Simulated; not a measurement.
**CeTiGe3: parallel and opposed starts**

Aim: find out whether CeTiGe3 carries moments, and which collinear order costs least.

Calculated with an electronic-structure code; PBE with U = 6 eV on Ce f; plane-wave spin-polarised DFT, collinear, default PAW files, self-consistent single point.

Experimental background.

For CeTiGe3, hexagonal perovskite BaNiO3-type (earlier report, 2 K), “Quantum tricritical point in the temperature-pressure-magnetic field phase diagram of CeTiGe3” (2017, arxiv:1711.02605) quotes earlier work: moment (saturation moment per Ce along c) 1.72 μB [literature value; neutron diffraction gives a lower 1.5 muB/Ce].

In doubt: a part-filled 4f shell, where there is one, can sit in one of many states, so energies may not be the lowest and differences between runs may mislead.

**1. The starting structure**

It takes space group P6_3/mmc (No. 194, hexagonal). The conventional cell has a = 6.250 Å, b = 6.250 Å, c = 5.885 Å, α = 90.00°, β = 90.00°, γ = 120.00°. Ce has 12 Ge at 3.14 to 3.29 Å nearest. Nearest to Ti lie 6 Ge at 2.60 Å. Nearest to Ge lie 2 Ge at 2.54 Å and 2 Ti at 2.60 Å and 4 Ce at 3.14 to 3.29 Å. Farther neighbours are not listed.

As a file:

```cif
data_structure
_symmetry_space_group_name_H-M 'P 1'
_symmetry_Int_Tables_number 1
_cell_length_a 6.2497
_cell_length_b 6.2497
_cell_length_c 5.8855
_cell_angle_alpha 90.000
_cell_angle_beta 90.000
_cell_angle_gamma 120.000
_cell_volume 199.08
loop_
_atom_site_label
_atom_site_type_symbol
_atom_site_fract_x
_atom_site_fract_y
_atom_site_fract_z
_atom_site_occupancy
Ce1 Ce 0.33333 0.66667 0.25000 1
Ce2 Ce 0.66667 0.33333 0.75000 1
Ti3 Ti 0.00000 0.00000 0.50000 1
Ti4 Ti 0.00000 0.00000 0.00000 1
Ge5 Ge 0.19789 0.39579 0.75000 1
Ge6 Ge 0.80211 0.60421 0.25000 1
Ge7 Ge 0.60421 0.80211 0.75000 1
Ge8 Ge 0.39579 0.19789 0.25000 1
Ge9 Ge 0.19789 0.80211 0.75000 1
Ge10 Ge 0.80211 0.19789 0.25000 1
```

**2. Order 1, typed as ferro ++**

The first start has every moment pointing the same way.

Contents of input.yaml:

```yaml
crystal:
  lattice:
    - [6.2496957815, 0.0, 0.0]
    - [-3.1248478908, 5.4123953127, 0.0]
    - [0.0, 0.0, 5.8854743101]
  atoms:
    - { symbol: Ce, position: [0.33333333, 0.66666667, 0.25], spin: 1.0 }
    - { symbol: Ce, position: [0.66666667, 0.33333333, 0.75], spin: 1.0 }
    - { symbol: Ti, position: [0.0, 0.0, 0.5] }
    - { symbol: Ti, position: [0.0, 0.0, 0.0] }
    - { symbol: Ge, position: [0.19789476, 0.39578952, 0.75] }
    - { symbol: Ge, position: [0.80210524, 0.60421048, 0.25] }
    - { symbol: Ge, position: [0.60421048, 0.80210524, 0.75] }
    - { symbol: Ge, position: [0.39578952, 0.19789476, 0.25] }
    - { symbol: Ge, position: [0.19789476, 0.80210524, 0.75] }
    - { symbol: Ge, position: [0.80210524, 0.19789476, 0.25] }
magnetization:
  spin_polarized: true
kpoints:
  mp_grid: { grid: [6, 6, 6] }
hamiltonian:
  xc: pbe
  hubbard: { sites: [{ species: Ce, l: f, u_eff: 6.0 }] }
scf:
  occupations: { method: fermi_dirac, width: 0.15 }
checkpoint:
  write: ground.run
  compress: false
  write_wavefunctions: false
  write_every: 100000
```

Run with:

```console
> dft run input.yaml --threads 8 --pin off --max-ram 15360MiB --backend cpu --events-out ev --progress --plain --runs-dir out
```

Numbers of over 12 decimals in the logs are rounded to 6 here.

What it wrote:

```text
Ce: projections on atomic orbitals take those of the free atom [Kr 4d10] 4f1 5s2 5p6 5d1 6s2, of charge +0.00 (hamiltonian.pseudopotentials.projection_atoms); the dataset's partial waves leave at most 1.4e-5 of an orbital's norm unspanned inside its sphere
Ti: projections on atomic orbitals take those of the free atom [Ne] 3s2 3p6 3d2 4s2, of charge +0.00 (hamiltonian.pseudopotentials.projection_atoms); the dataset's partial waves leave at most 4.1e-7 of an orbital's norm unspanned inside its sphere
Ge: projections on atomic orbitals take those of the free atom [Ar] 3d10 4s2 4p2, of charge +0.00 (hamiltonian.pseudopotentials.projection_atoms); the dataset's partial waves leave at most 1.2e-6 of an orbital's norm unspanned inside its sphere
band count auto-derived: 85 (N_el = 132.0; filled up to band 66; 81 by the electrons, moments and atoms)
Engine: dft, aarch64-unknown-linux-gnu
Pseudopotentials: kind: paw
Pseudopotential: Ce, paw, valence charge 12, recommended cutoff 420 eV (normal), Ce.paw
Pseudopotential: Ti, paw, valence charge 12, recommended cutoff 420 eV (normal), Ti.paw
Pseudopotential: Ge, paw, valence charge 14, recommended cutoff 420 eV (normal), Ge.paw
Functional definition: PBE
  parameter kappa = 0.804
  parameter beta = 0.066725
  exchange = pbe_x(kappa = kappa, mu = beta*pi^2/3)
  correlation = pbe_c(beta = beta)
Crystal: 10 atoms, lattice volume = 199.081 Å³
Basis set: ecut = 420 eV, 3895 PW (Γ)
Bands: 94, of which v1, the nominal top of the filled ones, is band 66 counted from 1 (65 counted from 0)
Symmetry: 24 space group operations
Space group: P63/mmc (ITA 194), of the structure as read, at distance tolerance 5.8e-5 Å
Magnetic group: BNS 194.263 (UNI 1493), of the structure as read, at distance tolerance 5.8e-5 Å
k-points: 28 of 216
Non-local potential: Ce, projectors of the file, l = 0: 3, l = 1: 2, l = 2: 2, l = 3: 3
Non-local potential: Ti, projectors of the file, l = 0: 3, l = 1: 2, l = 2: 3, l = 3: 1
Non-local potential: Ge, projectors of the file, l = 0: 2, l = 1: 2, l = 2: 3, l = 3: 1
PAW form: soft (Blöchl's): semilocal exchange-correlation on the pseudo side does not see the compensation charge
PAW one-centre angular grid: Ce, 590 points (default); XC on 64 Gauss nodes
PAW one-centre angular grid: Ti, 590 points (default); XC on 64 Gauss nodes
PAW one-centre angular grid: Ge, 590 points (default); XC on 64 Gauss nodes
Initial density: superposition of atomic densities (chi_scale 0.1, normalization cell, long waves kept (reshape's long-wave potential 0.00 eV rms))
Starting moments: Σ|m| = 4 μB on 2 of 10 sites
Initial wavefunctions: pseudopotential atomic-orbital guess
Functional: x = pbe(κ = 0.804, μ = 0.219515), c = pbe(β = 0.066725)
SCF iter   1: F=—  HF=-43926.699233 eV  |F-HF|=—  |Δ(HF+E_count)|=         —  Δρ=7.50e-2 (↑4.51e-2 ↓7.50e-2)  dr2=7.12e0  dr2_m=3.88e0  M=0.994 μB ∫|m|=3.766 μB  β_m=0.30  ethr=3.10e-3  ⟨swp⟩=5.8  Hψ=22288  notcnv=0  defer=27
preconditioner: auto → Kerker (q_TF=auto, 2.548 Å⁻¹)  [metal: Δε(μ)=0.008 eV  Ē_g=18.703 eV  σ=0.150 eV  W_gap=0.01  n_scr=58 (ndim 8)  ℏωp=27.9 eV  f_vac=0.001  D(μ)=7.33/eV (n_scr^D=70)]
spin=Collinear: Kerker preconditioning applied to the charge; magnetization (m = ρ↑ − ρ↓) channel mixes plain (no charge-response kernel on spin).
SCF iter   2: F=—  HF=-43925.866953 eV  |F-HF|=—  |Δ(HF+E_count)|=   8.32e-1  Δρ=5.59e-2 (↑3.38e-2 ↓5.59e-2)  dr2=3.81e0  dr2_m=2.29e0  M=1.232 μB ∫|m|=3.505 μB  β_m=0.65  ethr=3.10e-3  ⟨swp⟩=3.3  Hψ=7823  notcnv=1  defer=1
SCF iter   3: F=—  HF=-43925.599972 eV  |F-HF|=—  |Δ(HF+E_count)|=   2.67e-1  Δρ=7.28e-3 (↑7.28e-3 ↓4.17e-3)  dr2=2.36e-1  dr2_m=3.64e-2  M=1.810 μB ∫|m|=2.533 μB  β_m=0.66  ethr=2.89e-3  ⟨swp⟩=4.1  Hψ=15255  notcnv=1
SCF iter   4: F=—  HF=-43925.534288 eV  |F-HF|=—  |Δ(HF+E_count)|=   6.57e-2  Δρ=5.00e-3 (↑1.88e-3 ↓5.00e-3)  dr2=7.96e-2  dr2_m=9.56e-3  M=1.905 μB ∫|m|=2.321 μB  β_m=0.71  ethr=1.78e-4  ⟨swp⟩=2.5  Hψ=10806  notcnv=0
SCF iter   5: F=—  HF=-43925.535248 eV  |F-HF|=—  |Δ(HF+E_count)|=   9.60e-4  Δρ=2.29e-3 (↑2.29e-3 ↓1.06e-3)  dr2=2.26e-2  dr2_m=2.35e-3  M=1.942 μB ∫|m|=2.228 μB  β_m=0.67  ethr=6.03e-5  ⟨swp⟩=2.0  Hψ=10570  notcnv=0
SCF iter   6: F=—  HF=-43925.537767 eV  |F-HF|=—  |Δ(HF+E_count)|=   2.52e-3  Δρ=6.20e-4 (↑6.13e-4 ↓6.20e-4)  dr2=6.02e-4  dr2_m=5.22e-4  M=1.973 μB ∫|m|=2.174 μB  β_m=0.70  ethr=1.71e-5  ⟨swp⟩=2.3  Hψ=10091  notcnv=0
SCF iter   7: F=—  HF=-43925.540568 eV  |F-HF|=—  |Δ(HF+E_count)|=   2.80e-3  Δρ=2.94e-4 (↑2.94e-4 ↓2.56e-4)  dr2=2.22e-4  dr2_m=9.13e-5  M=1.993 μB ∫|m|=2.155 μB  β_m=0.85  ethr=4.56e-7  ⟨swp⟩=2.0  Hψ=9535  notcnv=0
Symmetry: 12 space group operations
k-points: 34 of 216
Initial density: handed on by an earlier stage of this run
SCF iter   1: F=—  HF=-43925.565495 eV  |F-HF|=—  |Δ(HF+E_count)|=         —  Δρ=1.32e-2 (↑1.32e-2 ↓5.72e-4)  dr2=6.94e-2  dr2_m=8.54e-2  M=1.989 μB ∫|m|=2.178 μB  ethr=7.58e-7  ⟨swp⟩=8.4  Hψ=36639  notcnv=0  defer=84
iteration 1: the SCF starts in the orbital order of the open f shells that the search before it chose, by its bands or by converging an SCF in each of two, with that order's moments; the next order that was found lies 0.3 meV higher
preconditioner: auto → Kerker (q_TF=auto, 2.548 Å⁻¹)  [metal: Δε(μ)=0.032 eV  Ē_g=17.815 eV  σ=0.150 eV  W_gap=0.05  n_scr=58 (ndim 8)  ℏωp=27.9 eV  f_vac=0.001  D(μ)=2.92/eV (n_scr^D=20)]
spin=Collinear: Kerker preconditioning applied to the charge; magnetization (m = ρ↑ − ρ↓) channel mixes plain (no charge-response kernel on spin).
SCF iter   2: F=—  HF=-43925.577589 eV  |F-HF|=—  |Δ(HF+E_count)|=         —  Δρ=8.65e-4 (↑4.26e-4 ↓8.65e-4)  dr2=3.07e-3  dr2_m=3.53e-4  M=1.995 μB ∫|m|=2.185 μB  β_m=0.30  ethr=7.58e-7  ⟨swp⟩=4.0  Hψ=20128  notcnv=0
Mixer restart at iter 2: flushing history
SCF iter   3: F=—  HF=-43925.577620 eV  |F-HF|=—  |Δ(HF+E_count)|=   3.13e-5  Δρ=5.83e-4 (↑2.13e-4 ↓5.83e-4)  dr2=4.04e-4  dr2_m=1.96e-4  M=1.996 μB ∫|m|=2.185 μB  β_m=0.41  ethr=7.58e-7  ⟨swp⟩=2.0  Hψ=7109  notcnv=0
SCF iter   4: F=—  HF=-43925.577860 eV  |F-HF|=—  |Δ(HF+E_count)|=   2.40e-4  Δρ=3.15e-4 (↑1.13e-4 ↓3.15e-4)  dr2=1.16e-4  dr2_m=5.95e-5  M=1.996 μB ∫|m|=2.185 μB  β_m=0.58  ethr=3.06e-7  ⟨swp⟩=2.1  Hψ=10028  notcnv=0
SCF iter   5: F=—  HF=-43925.577970 eV  |F-HF|=—  |Δ(HF+E_count)|=   1.10e-4  Δρ=3.03e-5 (↑2.52e-5 ↓3.03e-5)  dr2=3.78e-6  dr2_m=6.36e-7  M=1.998 μB ∫|m|=2.184 μB  β_m=0.69  ethr=8.81e-8  ⟨swp⟩=2.1  Hψ=10782  notcnv=0
SCF iter   6: F=—  HF=-43925.577971 eV  |F-HF|=—  |Δ(HF+E_count)|=   1.33e-6  Δρ=1.42e-5 (↑1.42e-5 ↓1.41e-5)  dr2=9.25e-7  dr2_m=1.47e-7  M=1.998 μB ∫|m|=2.184 μB  β_m=0.71  ethr=2.86e-9  ⟨swp⟩=2.0  Hψ=10788  notcnv=0
SCF iter   7: F=—  HF=-43925.577971 eV  |F-HF|=—  |Δ(HF+E_count)|=   1.32e-7  Δρ=5.48e-6 (↑5.09e-6 ↓5.48e-6)  dr2=1.35e-7  dr2_m=2.68e-8  M=1.998 μB ∫|m|=2.184 μB  β_m=0.86  ethr=7.01e-10  ⟨swp⟩=2.2  Hψ=11331  notcnv=0
SCF iter   8: F=-43925.577971 eV  HF=-43925.577971 eV  |F-HF|=4.10e-8  |Δ(HF+E_count)|=   1.04e-7  Δρ=2.78e-6 (↑2.78e-6 ↓2.51e-6)  dr2=6.61e-8  dr2_m=2.78e-9  M=1.998 μB ∫|m|=2.183 μB  ethr=7.58e-11  ⟨swp⟩=4.3  Hψ=16609  notcnv=0
SCF 1 converged in 8 iterations: F = -43925.577971 eV  dr2 = 6.61e-8
  greatest PAW one-centre occupation: 0.999 electrons in one spin orbital (limit 2), on the Ti atom at site 3 (counted from 0), in its partial waves of l = 0
SCF converged after 15 iterations (7 of them in the search for the orbital order of the open f shells)
Magnetization: 1.9984 μB (66.9992 up, 65.0008 down)
Absolute magnetization: 2.1478 μB (∫|ρ↑−ρ↓|, with the PAW one-centre terms)
Spin contamination: 0.2183 ħ² per cell (⟨S²⟩ above its minimum at these occupations)
Per-site moments (μB) at R_I (Å): [(0.988173, 1.296520), (0.988173, 1.296520), (-0.00465909, 1.072009), (-0.00465909, 1.072009), (-0.00392555, 1.047482), (-0.00392555, 1.047482), (-0.00392555, 1.047482), (-0.00392555, 1.047482), (-0.00392555, 1.047482), (-0.00392555, 1.047482)]
Free energy (F): -43925.577971 eV
Harris-Foulkes:  -43925.577971 eV  (|F-HF|=4.10e-8)
Internal energy: -43925.343462 eV  (E = F + TS)
E sigma→0 (E₀):  -43925.460717 eV
Entropy (-TS):   -0.234509 eV (-23.451 meV/atom)
Fermi energy:    13.049692 eV
--- Per-component energies (eV) ---
  E_band       = -884.237908
  E_kinetic    = 1958.812911
  E_local      = -16070.906677  (includes V_loc(G=0)·N_el)
  E_nonlocal   = 2448.881280
  E_hartree    = 7031.868465
  E_xc         = -1099.518101
  E_vxc        = -1133.624024  (∫ρ·V_xc dr)
  E_hubbard    = 0.579151  (on-site DFT+U / exact-exchange correction)
  E_vhub       = -5.316254  (the Hubbard potential's part of the band-sum identity)
  E_paw        = -25171.896131  (= ΣΔE_a)
  E_vpaw       = -2145.833713  (= ΣTr[D̂ρ^β])
  E_aug_tail   = 0.002259  (compensation charges beyond the density's cutoff)
  E_ewald      = -13023.166620
  E_smearing   = -0.234509  (= −TS)
  E_closure    = 0.000000  (closes the sum)
  Σ components = -43925.577971   (vs F -43925.577971, Δ=0.00e0)
--- Band table (eV; the first three rows and the last of 68) ---
  k-point 0 ↑: bands = [... 62 lower, 11.3348, 11.7100, 11.7100, 12.5007, 13.2233, 13.3353, 13.3353, 14.4949, ... 24 higher]
  k-point 1 ↑: bands = [... 62 lower, 11.8548, 11.8914, 11.8914, 12.0536, 12.9135, 13.4599, 13.4599, 14.3786, ... 24 higher]
  k-point 2 ↑: bands = [... 62 lower, 12.1931, 12.1931, 12.4957, 12.4957, 13.2305, 13.7903, 13.7903, 14.2683, ... 24 higher]
  k-point 33 ↓: bands = [... 62 lower, 11.8233, 12.0710, 12.9911, 12.9911, 13.9064, 13.9064, 14.7321, 14.7321, ... 24 higher]
Occupation matrices written to <dir>
```

Wall time 51 s (8 threads of Arm Neoverse V1, shared host); peak memory 1.8 GiB; 6.1 min of CPU time.

Site moment by atom:

| atom | site moment (μB) |
| --- | --- |
| Ce1 | 0.988 |
| Ce2 | 0.988 |
| Ti3 | -0.005 |
| Ti4 | -0.005 |
| Ge5 | -0.004 |
| Ge6 | -0.004 |
| Ge7 | -0.004 |
| Ge8 | -0.004 |
| Ge9 | -0.004 |
| Ge10 | -0.004 |

The run ends ferromagnetic, with moments up to 0.988 μB.

(Continued in part 2 of 3.)

[Logs and program files are shortened in this print: banners, set-up blocks, solver, clock and traceback lines can be left out without a mark of their own.]

[Logs are printed without paths, hosts, clocks, repeated set-up lines and the standing remarks that a program may print on its own settings, such as how far it seeks lower states.]

[Hosts, paths, dates, database ids (printed as entryN), source tags and the programs' standing remarks are cut or masked in the printed files.]

[Where a cell is said to come from a database of computed structures, the database is the Materials Project.]
